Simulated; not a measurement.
**The substitutional impurity B_N in AlN (P6_3mc) at charge +1**

How does the lattice of AlN (P6_3mc) respond to B_N at charge +1, and which states lie at the filling edge? The model is a cell of 72 host atoms with 1 N taken out and 1 B put in.

Program: an electronic-structure code. Level of theory: plane-wave PAW DFT, r2SCAN; relaxation and single points of a defect supercell at fixed charge in a uniform background. Results are calculated unless marked as measured.

### 1. Starting point

The cell holds 72 atoms: 36 Al, 35 N and 1 B. Cell: a = 9.320 Å, b = 9.320 Å, c = 9.956 Å, α = 90.0°, β = 90.0°, γ = 120.0°. It derives from AlN (space group P6_3mc). Nearest the centre at fractional (0.556, 0.444, 0.440): B35 at 0.00 Å, Al26 at 1.89 Å, Al58 at 1.89 Å, Al34 at 1.89 Å, Al33 at 1.90 Å, N28 at 3.07 Å, N32 at 3.07 Å, N60 at 3.07 Å. The cell carries charge +1.

Coordinates:

```xyz
72
Lattice="9.3196 0.0000 0.0000 -4.6598 8.0710 0.0000 0.0000 0.0000 9.9565" Properties=species:S:1:pos:R:3 pbc="T T T"
Al    1.5533    0.8968    2.4852
Al    0.0000    1.7936    4.9743
N     1.5533    0.8968    4.3848
N     0.0000    1.7936    1.8957
Al    1.5533    0.8968    7.4634
Al    0.0000    1.7936    9.9525
N     1.5533    0.8968    9.3631
N     0.0000    1.7936    6.8739
Al    0.0000    3.5871    2.4852
Al   -1.5533    4.4839    4.9743
N     0.0000    3.5871    4.3848
N    -1.5533    4.4839    1.8957
Al    0.0000    3.5871    7.4634
Al   -1.5533    4.4839    9.9525
N     0.0000    3.5871    9.3631
N    -1.5533    4.4839    6.8739
Al   -1.5533    6.2774    2.4852
Al   -3.1065    7.1742    4.9743
N    -1.5533    6.2774    4.3848
N    -3.1065    7.1742    1.8957
Al   -1.5533    6.2774    7.4634
Al   -3.1065    7.1742    9.9525
N    -1.5533    6.2774    9.3631
N    -3.1065    7.1742    6.8739
Al    4.6598    0.8968    2.4852
Al    3.1065    1.7936    4.9743
N     4.6598    0.8968    4.3848
N     3.1065    1.7936    1.8957
Al    4.6598    0.8968    7.4634
Al    3.1065    1.7936    9.9525
N     4.6598    0.8968    9.3631
N     3.1065    1.7936    6.8739
Al    3.1065    3.5871    2.4852
Al    1.5533    4.4839    4.9743
B     3.1065    3.5871    4.3848
N     1.5533    4.4839    1.8957
Al    3.1065    3.5871    7.4634
Al    1.5533    4.4839    9.9525
N     3.1065    3.5871    9.3631
N     1.5533    4.4839    6.8739
Al    1.5533    6.2774    2.4852
Al    0.0000    7.1742    4.9743
N     1.5533    6.2774    4.3848
N     0.0000    7.1742    1.8957
Al    1.5533    6.2774    7.4634
Al    0.0000    7.1742    9.9525
N     1.5533    6.2774    9.3631
N     0.0000    7.1742    6.8739
Al    7.7663    0.8968    2.4852
Al    6.2130    1.7936    4.9743
N     7.7663    0.8968    4.3848
N     6.2130    1.7936    1.8957
Al    7.7663    0.8968    7.4634
Al    6.2130    1.7936    9.9525
N     7.7663    0.8968    9.3631
N     6.2130    1.7936    6.8739
Al    6.2130    3.5871    2.4852
Al    4.6598    4.4839    4.9743
N     6.2130    3.5871    4.3848
N     4.6598    4.4839    1.8957
Al    6.2130    3.5871    7.4634
Al    4.6598    4.4839    9.9525
N     6.2130    3.5871    9.3631
N     4.6598    4.4839    6.8739
Al    4.6598    6.2774    2.4852
Al    3.1065    7.1742    4.9743
N     4.6598    6.2774    4.3848
N     3.1065    7.1742    1.8957
Al    4.6598    6.2774    7.4634
Al    3.1065    7.1742    9.9525
N     4.6598    6.2774    9.3631
N     3.1065    7.1742    6.8739
```

The host's dielectric constants go in as inputs: (4.49, 4.49, 4.72) for the electrons alone, (8.15, 8.15, 9.65) with the ions, computed on the host (DFPT, PBEsol, on the r2SCAN cell), and a cell off the functional's own equilibrium shifts the ionic part.

The cell's shortest repeat is 9.3 Å.

The run is spin-polarised, with the moment locked to 3 μB.

### 2. Geometry, r2SCAN

Each atom starts 0.05 Å or so off its site in a random direction: a symmetric start keeps its symmetry, and would miss off-centre moves and Jahn–Teller distortions. Forces are taken at one point at (¼, ¼, ¼). The cell holds 1 electron fewer than the neutral one, with a uniform background that keeps it neutral on the whole. The moment is locked at 3 μB to get this spin state; other moments, where tried, are runs of their own.

The input, qp1_M3.relax/input.yaml:

```yaml
crystal:
  lattice:
    - [9.31956554, 9.0e-08, 0.0]
    - [-4.65978284, 8.07098046, 0.0]
    - [0.0, 0.0, 9.95647772]
  atoms:
    - { symbol: Al, position: [0.22222222, 0.11111111, 0.24960167] }
    - { symbol: Al, position: [0.11111111, 0.22222222, 0.49960167] }
    - { symbol: "N", position: [0.22222222, 0.11111111, 0.44039833] }
    - { symbol: "N", position: [0.11111111, 0.22222222, 0.19039833] }
    - { symbol: Al, position: [0.22222222, 0.11111111, 0.74960167] }
    - { symbol: Al, position: [0.11111111, 0.22222222, 0.99960167] }
    - { symbol: "N", position: [0.22222222, 0.11111111, 0.94039833] }
    - { symbol: "N", position: [0.11111111, 0.22222222, 0.69039833] }
    - { symbol: Al, position: [0.22222222, 0.44444444, 0.24960167] }
    - { symbol: Al, position: [0.11111111, 0.55555556, 0.49960167] }
    - { symbol: "N", position: [0.22222222, 0.44444444, 0.44039833] }
    - { symbol: "N", position: [0.11111111, 0.55555556, 0.19039833] }
    - { symbol: Al, position: [0.22222222, 0.44444444, 0.74960167] }
    - { symbol: Al, position: [0.11111111, 0.55555556, 0.99960167] }
    - { symbol: "N", position: [0.22222222, 0.44444444, 0.94039833] }
    - { symbol: "N", position: [0.11111111, 0.55555556, 0.69039833] }
    - { symbol: Al, position: [0.22222222, 0.77777778, 0.24960167] }
    - { symbol: Al, position: [0.11111111, 0.88888889, 0.49960167] }
    - { symbol: "N", position: [0.22222222, 0.77777778, 0.44039833] }
    - { symbol: "N", position: [0.11111111, 0.88888889, 0.19039833] }
    - { symbol: Al, position: [0.22222222, 0.77777778, 0.74960167] }
    - { symbol: Al, position: [0.11111111, 0.88888889, 0.99960167] }
    - { symbol: "N", position: [0.22222222, 0.77777778, 0.94039833] }
    - { symbol: "N", position: [0.11111111, 0.88888889, 0.69039833] }
    - { symbol: Al, position: [0.55555556, 0.11111111, 0.24960167] }
    - { symbol: Al, position: [0.44444444, 0.22222222, 0.49960167] }
    - { symbol: "N", position: [0.55555556, 0.11111111, 0.44039833] }
    - { symbol: "N", position: [0.44444444, 0.22222222, 0.19039833] }
    - { symbol: Al, position: [0.55555556, 0.11111111, 0.74960167] }
    - { symbol: Al, position: [0.44444444, 0.22222222, 0.99960167] }
    - { symbol: "N", position: [0.55555556, 0.11111111, 0.94039833] }
    - { symbol: "N", position: [0.44444444, 0.22222222, 0.69039833] }
    - { symbol: Al, position: [0.55555556, 0.44444444, 0.24960167] }
    - { symbol: Al, position: [0.44444444, 0.55555556, 0.49960167] }
    - { symbol: B, position: [0.55555556, 0.44444444, 0.44039833] }
    - { symbol: "N", position: [0.44444444, 0.55555556, 0.19039833] }
    - { symbol: Al, position: [0.55555556, 0.44444444, 0.74960167] }
    - { symbol: Al, position: [0.44444444, 0.55555556, 0.99960167] }
    - { symbol: "N", position: [0.55555556, 0.44444444, 0.94039833] }
    - { symbol: "N", position: [0.44444444, 0.55555556, 0.69039833] }
    - { symbol: Al, position: [0.55555556, 0.77777778, 0.24960167] }
    - { symbol: Al, position: [0.44444444, 0.88888889, 0.49960167] }
    - { symbol: "N", position: [0.55555556, 0.77777778, 0.44039833] }
    - { symbol: "N", position: [0.44444444, 0.88888889, 0.19039833] }
    - { symbol: Al, position: [0.55555556, 0.77777778, 0.74960167] }
    - { symbol: Al, position: [0.44444444, 0.88888889, 0.99960167] }
    - { symbol: "N", position: [0.55555556, 0.77777778, 0.94039833] }
    - { symbol: "N", position: [0.44444444, 0.88888889, 0.69039833] }
    - { symbol: Al, position: [0.88888889, 0.11111111, 0.24960167] }
    - { symbol: Al, position: [0.77777778, 0.22222222, 0.49960167] }
    - { symbol: "N", position: [0.88888889, 0.11111111, 0.44039833] }
    - { symbol: "N", position: [0.77777778, 0.22222222, 0.19039833] }
    - { symbol: Al, position: [0.88888889, 0.11111111, 0.74960167] }
    - { symbol: Al, position: [0.77777778, 0.22222222, 0.99960167] }
    - { symbol: "N", position: [0.88888889, 0.11111111, 0.94039833] }
    - { symbol: "N", position: [0.77777778, 0.22222222, 0.69039833] }
    - { symbol: Al, position: [0.88888889, 0.44444444, 0.24960167] }
    - { symbol: Al, position: [0.77777778, 0.55555556, 0.49960167] }
    - { symbol: "N", position: [0.88888889, 0.44444444, 0.44039833] }
    - { symbol: "N", position: [0.77777778, 0.55555556, 0.19039833] }
    - { symbol: Al, position: [0.88888889, 0.44444444, 0.74960167] }
    - { symbol: Al, position: [0.77777778, 0.55555556, 0.99960167] }
    - { symbol: "N", position: [0.88888889, 0.44444444, 0.94039833] }
    - { symbol: "N", position: [0.77777778, 0.55555556, 0.69039833] }
    - { symbol: Al, position: [0.88888889, 0.77777778, 0.24960167] }
    - { symbol: Al, position: [0.77777778, 0.88888889, 0.49960167] }
    - { symbol: "N", position: [0.88888889, 0.77777778, 0.44039833] }
    - { symbol: "N", position: [0.77777778, 0.88888889, 0.19039833] }
    - { symbol: Al, position: [0.88888889, 0.77777778, 0.74960167] }
    - { symbol: Al, position: [0.77777778, 0.88888889, 0.99960167] }
    - { symbol: "N", position: [0.88888889, 0.77777778, 0.94039833] }
    - { symbol: "N", position: [0.77777778, 0.88888889, 0.69039833] }
  host:
    repeats: [3, 3, 2]
    atoms:
      - { symbol: Al, position: [0.66666667, 0.33333333, 0.49920333] }
      - { symbol: Al, position: [0.33333333, 0.66666667, 0.99920333] }
      - { symbol: "N", position: [0.66666667, 0.33333333, 0.88079667] }
      - { symbol: "N", position: [0.33333333, 0.66666667, 0.38079667] }
total_charge: 1
basis:
  ecutwfc: 500
  xc_grid: 2
hamiltonian:
  xc: r2scan
  pseudopotentials: { kind: paw, paw: { folder: soft_1 } }
kpoints:
  mp_grid: { grid: [1, 1, 1], shift: [0.25, 0.25, 0.25] }
magnetization:
  spin_polarized: true
  initial_magnetization: 3
  spin_locking: { lock_magnetization: hard }
scf:
  occupations: { method: fixed }
  max_iter: 80
output:
  forces: true
  charged_corrections:
    epsilon: [4.49, 4.49, 4.72]
    static_epsilon: [8.15, 8.15, 9.65]
    defect_position: [0.555556, 0.444444, 0.440398]
relax:
  f_tol: 0.02
  max_steps: 80
  random_displacement: { amplitude: 0.05, seed: 7908 }
checkpoint:
  write: "../qp1_M3.relax.run"
  compress: false
  write_wavefunctions: true
  write_every: 100000
```

On the command line:

```bash
$ dft run input.yaml --threads 4 --pin off --max-ram 7536MiB --backend cpu --events-out ev --progress --plain --runs-dir out
```

Numbers of over 12 decimals in the logs are rounded to 6 here.

The log of the run:

```text
[... repeated set-up lines and file paths are left out, and long positions are rounded to six places ...]
Warning: This run holds its total moment fixed (magnetization.spin_locking.lock_magnetization: hard) and mixes its density by anderson or broyden (scf.mixing.algorithm, typed or taken by auto). [...]
Engine: dft, aarch64-unknown-linux-gnu
Pseudopotentials: kind: paw
Pseudopotential: Al, paw, valence charge 3, recommended cutoff 500 eV (meta_gga), soft_1/Al.paw
Pseudopotential: N, paw, valence charge 5, recommended cutoff 500 eV (meta_gga), soft_1/N.paw
Pseudopotential: B, paw, valence charge 3, recommended cutoff 500 eV (meta_gga), soft_1/B.paw
Functional definition: r2SCAN
  parameter k0 = 0.174
  parameter k1 = 0.065
  parameter a1 = 4.9479
  exchange = r2scan_x(k0 = k0, k1 = k1, a1 = a1)
  correlation = r2scan_c
Crystal: 72 atoms, lattice volume = 748.907 Å³
Basis set: ecut = 500 eV, 18913 PW (Γ), exchange–correlation on 144×144×150 points (8 copies of the dense FFT grid, shifted against one another)
Bands: 216, of which v1, the nominal top of the filled ones, is band 143 counted from 1 (142 counted from 0)
Symmetry: 1 space group operations
k-points: 1
Non-local potential: Al, projectors of the file, l = 0: 2, l = 1: 2, l = 2: 1
Non-local potential: N, projectors of the file, l = 0: 2, l = 1: 2, l = 2: 1
Non-local potential: B, projectors of the file, l = 0: 2, l = 1: 2, l = 2: 1
PAW form: soft (Blöchl's): semilocal exchange-correlation on the pseudo side does not see the compensation charge
PAW frozen core: Al, regenerated for the run's functional (the file was generated under x = pbe(κ = 0.804, μ = 0.219515), c = pbe(β = 0.066725))
PAW frozen core: N, regenerated for the run's functional (the file was generated under x = pbe(κ = 0.804, μ = 0.219515), c = pbe(β = 0.066725))
PAW frozen core: B, regenerated for the run's functional (the file was generated under x = pbe(κ = 0.804, μ = 0.219515), c = pbe(β = 0.066725))
PAW one-centre angular grid: Al, 302 points (default); XC on 160 Gauss nodes
PAW one-centre angular grid: N, 302 points (default); XC on 160 Gauss nodes
PAW one-centre angular grid: B, 302 points (default); XC on 223 of its mesh's 2233 points in the sphere
Initial density: superposition of atomic densities (chi_scale 0.1, normalization cell, long waves kept (reshape's long-wave potential 0.23 eV rms))
Starting moments: Σ|m| = 3 μB on 72 of 72 sites
Initial wavefunctions: pseudopotential atomic-orbital guess
Functional: x = r2scan, c = r2scan; τ floored in thin density (d = 2e-4 eV/Å³)
SCF iter   1: F=—  HF=-33232.778340 eV  |F-HF|=—  |Δ(HF+E_count)|=         —  Δρ=6.90e-2 (↑6.90e-2 ↓6.65e-2)  dr2=1.68e2  dr2_τ=4.79e0  dr2_m=4.66e-1  M=3.000 μB ∫|m|=3.003 μB  β_m=1.20  ethr=3.10e-3  ⟨swp⟩=6.0  Hψ=1482  notcnv=0  defer=136
preconditioner: auto → Resta (q_TF=auto, 2.323 Å⁻¹)  ε∞=3.3  [insulator: Δε(μ)=0.173 eV  Ē_g=14.973 eV  n_scr=144 (ndim 8)  ℏωp=22.9 eV  f_vac=0.000  ε∞_Penn≈3.3]
spin=Collinear: Resta preconditioning applied to the charge; magnetization (m = ρ↑ − ρ↓) channel mixes plain (no charge-response kernel on spin).
SCF iter   2: F=—  HF=-33199.810435 eV  |F-HF|=—  |Δ(HF+E_count)|=    3.30e1  Δρ=3.54e-2 (↑3.53e-2 ↓3.54e-2)  dr2=4.64e1  dr2_τ=3.62e-1  dr2_m=4.28e-2  M=3.000 μB ∫|m|=3.331 μB  β_m=1.20  ethr=3.10e-3  ⟨swp⟩=3.0  Hψ=748  notcnv=0  defer=142  κ⁻¹=1.0e0(r=1)
SCF iter   3: F=—  HF=-33194.882909 eV  |F-HF|=—  |Δ(HF+E_count)|=    4.93e0  Δρ=1.77e-2 (↑1.75e-2 ↓1.77e-2)  dr2=5.79e0  dr2_τ=6.35e-2  dr2_m=2.56e-2  M=3.000 μB ∫|m|=3.362 μB  β_m=1.20  ethr=3.10e-3  ⟨swp⟩=3.0  Hψ=826  notcnv=0  defer=138  κ⁻¹=6.6e-2(r=2)
SCF iter   4: F=—  HF=-33195.651108 eV  |F-HF|=—  |Δ(HF+E_count)|=   7.68e-1  Δρ=1.20e-2 (↑1.19e-2 ↓1.20e-2)  dr2=2.24e0  dr2_τ=3.16e-2  dr2_m=2.17e-3  M=3.000 μB ∫|m|=3.295 μB  β_m=1.20  ethr=2.03e-3  ⟨swp⟩=2.0  Hψ=488  notcnv=0  defer=142  κ⁻¹=6.1e-3(r=3)
SCF iter   5: F=—  HF=-33195.808593 eV  |F-HF|=—  |Δ(HF+E_count)|=   1.57e-1  Δρ=2.68e-3 (↑1.66e-3 ↓2.68e-3)  dr2=1.22e-1  dr2_τ=3.16e-3  dr2_m=1.16e-2  M=3.000 μB ∫|m|=3.260 μB  β_m=1.20  ethr=7.85e-4  ⟨swp⟩=2.0  Hψ=518  notcnv=0  defer=140  κ⁻¹=1.8e-3(r=4)
SCF iter   6: F=—  HF=-33195.840451 eV  |F-HF|=—  |Δ(HF+E_count)|=   3.19e-2  Δρ=1.63e-3 (↑1.04e-3 ↓1.63e-3)  dr2=7.81e-2  dr2_τ=6.43e-4  dr2_m=1.68e-3  M=3.000 μB ∫|m|=3.250 μB  β_m=1.20  ethr=4.28e-5  ⟨swp⟩=2.5  Hψ=595  notcnv=0  defer=143  κ⁻¹=1.6e-4(r=5)
SCF iter   7: F=—  HF=-33195.838007 eV  |F-HF|=—  |Δ(HF+E_count)|=   2.44e-3  Δρ=6.45e-4 (↑5.74e-4 ↓6.45e-4)  dr2=5.34e-3  dr2_τ=1.22e-4  dr2_m=2.09e-4  M=3.000 μB ∫|m|=3.239 μB  β_m=1.20  ethr=2.74e-5  ⟨swp⟩=2.5  Hψ=517  notcnv=0  defer=143  κ⁻¹=2.9e-5(r=6)
SCF iter   8: F=—  HF=-33195.839329 eV  |F-HF|=—  |Δ(HF+E_count)|=   1.32e-3  Δρ=3.55e-4 (↑3.14e-4 ↓3.55e-4)  dr2=2.88e-3  dr2_τ=3.27e-5  dr2_m=6.75e-5  M=3.000 μB ∫|m|=3.247 μB  β_m=1.20  ethr=1.87e-6  ⟨swp⟩=2.0  Hψ=659  notcnv=0  defer=143  κ⁻¹=1.1e-5(r=7)
SCF iter   9: F=—  HF=-33195.839458 eV  |F-HF|=—  |Δ(HF+E_count)|=   1.30e-4  Δρ=1.58e-4 (↑1.21e-4 ↓1.58e-4)  dr2=4.95e-4  dr2_τ=6.22e-6  dr2_m=2.29e-5  M=3.000 μB ∫|m|=3.248 μB  β_m=1.20  ethr=1.01e-6  ⟨swp⟩=2.5  Hψ=515  notcnv=0  defer=143  κ⁻¹=1.9e-6(r=8)
[...]
relax step   6: F+E_penalty+E_count = -33199.27911006 eV  Δ(F+E_penalty+E_count) = -1.114e-8 eV  max|allowed force component| = 1.571e-2 eV/Å  Δτ_max = 0.0000 Å  (2 SCF iters, accepted)
NSCF: frozen V_eff on 1 k-points
the band table was solved once a step of the walk had ended and its energy, with any forces and stress, was formed, with the checks that follow a solve (2379 applications of the Hamiltonian). They found nothing against the state; [...]
iter 1 solved again at ethr=1.34e-11 eV; its pass at ethr=3.10e-3 eV (dr2=3.82e-8 eV) is discarded
SCF iter   1: F=—  HF=-33199.279110 eV  |F-HF|=—  |Δ(HF+E_count)|=         —  Δρ=1.37e-6 (↑1.29e-6 ↓1.37e-6)  dr2=3.82e-8  dr2_τ=3.11e-10  dr2_m=1.15e-10  M=3.000 μB ∫|m|=3.180 μB  β_m=1.20  ethr=1.34e-11  ⟨swp⟩=1.0  Hψ=1204  notcnv=0
SCF iter   2: F=-33199.279110 eV  HF=-33199.279110 eV  |F-HF|=1.22e-8  |Δ(HF+E_count)|=   1.03e-8  Δρ=1.02e-6 (↑9.90e-7 ↓1.02e-6)  dr2=2.20e-8  dr2_τ=1.71e-10  dr2_m=1.18e-11  M=3.000 μB ∫|m|=3.180 μB  ethr=1.34e-11  ⟨swp⟩=3.0  Hψ=727  notcnv=0
SCF 7 converged in 2 iterations: F = -33199.279110 eV  dr2 = 2.20e-8
NSCF: frozen V_eff on 1 k-points
the band table was solved once a step of the walk had ended and its energy, with any forces and stress, was formed, with the checks that follow a solve (1587 applications of the Hamiltonian). They found nothing against the state; [...]
SCF converged after 2 iterations
Stability not checked: this state was not tested for a lower state beside it, because the mixer in use, unlike msr1, does not test its closes by its own steps (another_mixer; see scf.mixing.algorithm and scf.lower_state_search)
Magnetization: 3.0000 μB (144.0000 up, 141.0000 down)
Absolute magnetization: 3.1859 μB (∫|ρ↑−ρ↓|, with the PAW one-centre terms)
Spin contamination: 0.0098 ħ² per cell (⟨S²⟩ above its minimum at these occupations)
Per-site moments (μB) at R_I (Å): [(-0.000236602, 0.775685), (-0.000134203, 0.777832), (0.022165, 0.763701), [... 69 left out ...]
Free energy (F): -33199.279110 eV
Harris-Foulkes:  -33199.279110 eV  (|F-HF|=1.22e-8)
Internal energy: -33199.279110 eV  (E = F + TS)
E sigma→0 (E₀):  -33199.279110 eV
Fermi energy:    7.272479 (↑ 7.272479, ↓ 6.639693) eV
--- Per-component energies (eV) ---
  E_band       = 411.037155
  E_kinetic    = 5589.213787
  E_local      = -7505.559691  (includes V_loc(G=0)·N_el)
  E_nonlocal   = 1546.846262
  E_hartree    = 2808.006118
  E_xc         = -3431.476307
  E_vxc        = -4190.982232  (∫ρ·V_xc dr)
  E_paw        = -21729.446130  (= ΣΔE_a)
  E_vpaw       = -867.528297  (= ΣTr[D̂ρ^β])
  E_aug_tail   = 0.000435  (compensation charges beyond the density's cutoff)
  E_vtau       = 223.034795  (kinetic-family band-sum trace: ∫τ·v_τ [+ j·A + Jᵃ·Aᵃ] dr)
  E_ewald      = -10473.646481
  E_core_change = -3.217102  (= ΣΔE_core)
  E_smearing   = -0.000000  (= −TS)
  E_closure    = 0.000000  (closes the sum)
  E_deformation_potential = 17.276552  (in the stress; not in F)
  Σ components = -33199.279110   (vs F -33199.279110, Δ=0.00e0)
--- Forces (eV/Å), atoms counted from 1 ---
  atom   1  Al    -0.00411351     0.00054980    -0.00278269
  atom   2  Al     0.00003294    -0.00067947    -0.00150926
  [... 23 atoms left out ...]
  atom  26  Al    -0.00554163    -0.00357751    -0.01173206
  [... 1 atom left out ...]
  atom  28  N     -0.00154028     0.00620588     0.00051924
  [... 3 atoms left out ...]
  atom  32  N     -0.00182337    -0.00350120     0.00963419
  atom  33  Al    -0.00366519    -0.00132274     0.00293577
  atom  34  Al    -0.00036713    -0.00335846    -0.01574774
  atom  35  B      0.00351328    -0.00219845     0.01039729
  [... 4 atoms left out ...]
  atom  40  N     -0.00554437     0.00347662     0.01185634
  [... 17 atoms left out ...]
  atom  58  Al     0.01084320     0.00960724    -0.00655589
  [... 1 atom left out ...]
  atom  60  N     -0.00312571     0.00039309     0.00088429
  [... 3 atoms left out ...]
  atom  64  N      0.00134978     0.00298545     0.00756409
  [... 8 atoms left out ...]
  max |Σ_I F_I| component: 7.15e-3 eV/Å
--- Charged-cell corrections in eV (Makov–Payne, q = +1.000 e, ε = [8.150, 8.150, 9.650]) ---
  F (periodic)     = -33199.279110  (uncorrected; the corrections below are reported, never added to it)
  E_corr1          = +0.262777  (monopole, q²α_M/2ε̄L, of the cell on which ε is isotropic)
  F Makov-Payne    = -33199.016333  (F + E_corr1; no measured alignment; for a localised charge, not one spread in a band: unchecked)
  no potential alignment in this run, which stands beside a crystal: run the host's input off dft write-host-input, and read the two finished runs by dft place-levels (neither reads a slab, a wire or a sheet, whose cell leaves a vacuum)
--- Band table (eV) ---
  k-point 0 ↑: bands = ["-8.7694", "-8.4727", "-8.4454", "-8.3138", [... 208 left out ...] "17.7944", "17.9025", "17.9409", "18.0304"]
  k-point 0 ↓: bands = ["-8.7382", "-8.4381", "-8.4152", "-8.2767", [... 208 left out ...] "17.8681", "18.0439", "18.1072", "18.1813"]
--- Relaxed structure (6 steps of the walk, 6 accepted, 0 SCFs on fresh bases) ---
  F+E_penalty+E_count = -33199.27911006 eV   max|allowed force component| = 1.571e-2 eV/Å
  atoms:
    - { symbol: Al, position: [0.222490, 0.111521, 0.249251] }
    - { symbol: Al, position: [0.111291, 0.222478, 0.500184] }
    [... 23 atoms left out ...]
    - { symbol: Al, position: [0.433592, 0.200250, 0.507649] }
    [... 1 atom left out ...]
    - { symbol: N, position: [0.443341, 0.219108, 0.186092] }
    [... 3 atoms left out ...]
    - { symbol: N, position: [0.444063, 0.220587, 0.694245] }
    - { symbol: Al, position: [0.556207, 0.445242, 0.219413] }
    - { symbol: Al, position: [0.433795, 0.567667, 0.507803] }
    - { symbol: B, position: [0.555814, 0.445310, 0.434987] }
    [... 4 atoms left out ...]
    - { symbol: N, position: [0.444034, 0.557363, 0.694359] }
    [... 17 atoms left out ...]
    - { symbol: Al, position: [0.800909, 0.567717, 0.507516] }
    [... 1 atom left out ...]
    - { symbol: N, position: [0.782316, 0.558087, 0.186125] }
    [... 3 atoms left out ...]
    - { symbol: N, position: [0.780827, 0.557349, 0.694193] }
    [... 8 atoms left out ...]
```

Wall time 4.8 min (4 threads of Arm Neoverse N1, shared host); peak memory 2.6 GiB.

[end of part 1 of 2]

[Logs are printed without paths, hosts, clocks, repeated set-up lines and the standing remarks that a program may print on its own settings, such as how far it seeks lower states.]

[Hosts, paths, dates, database ids (printed as entryN), source tags and the programs' standing remarks are cut or masked in the printed files.]

[A defect's name tells the site on which it was built; relaxed atoms can leave that site.]

[For some hosts the program warned that the k-mesh of the response run may be too coarse for force constants and the static dielectric constant; such warnings are not shown here.]
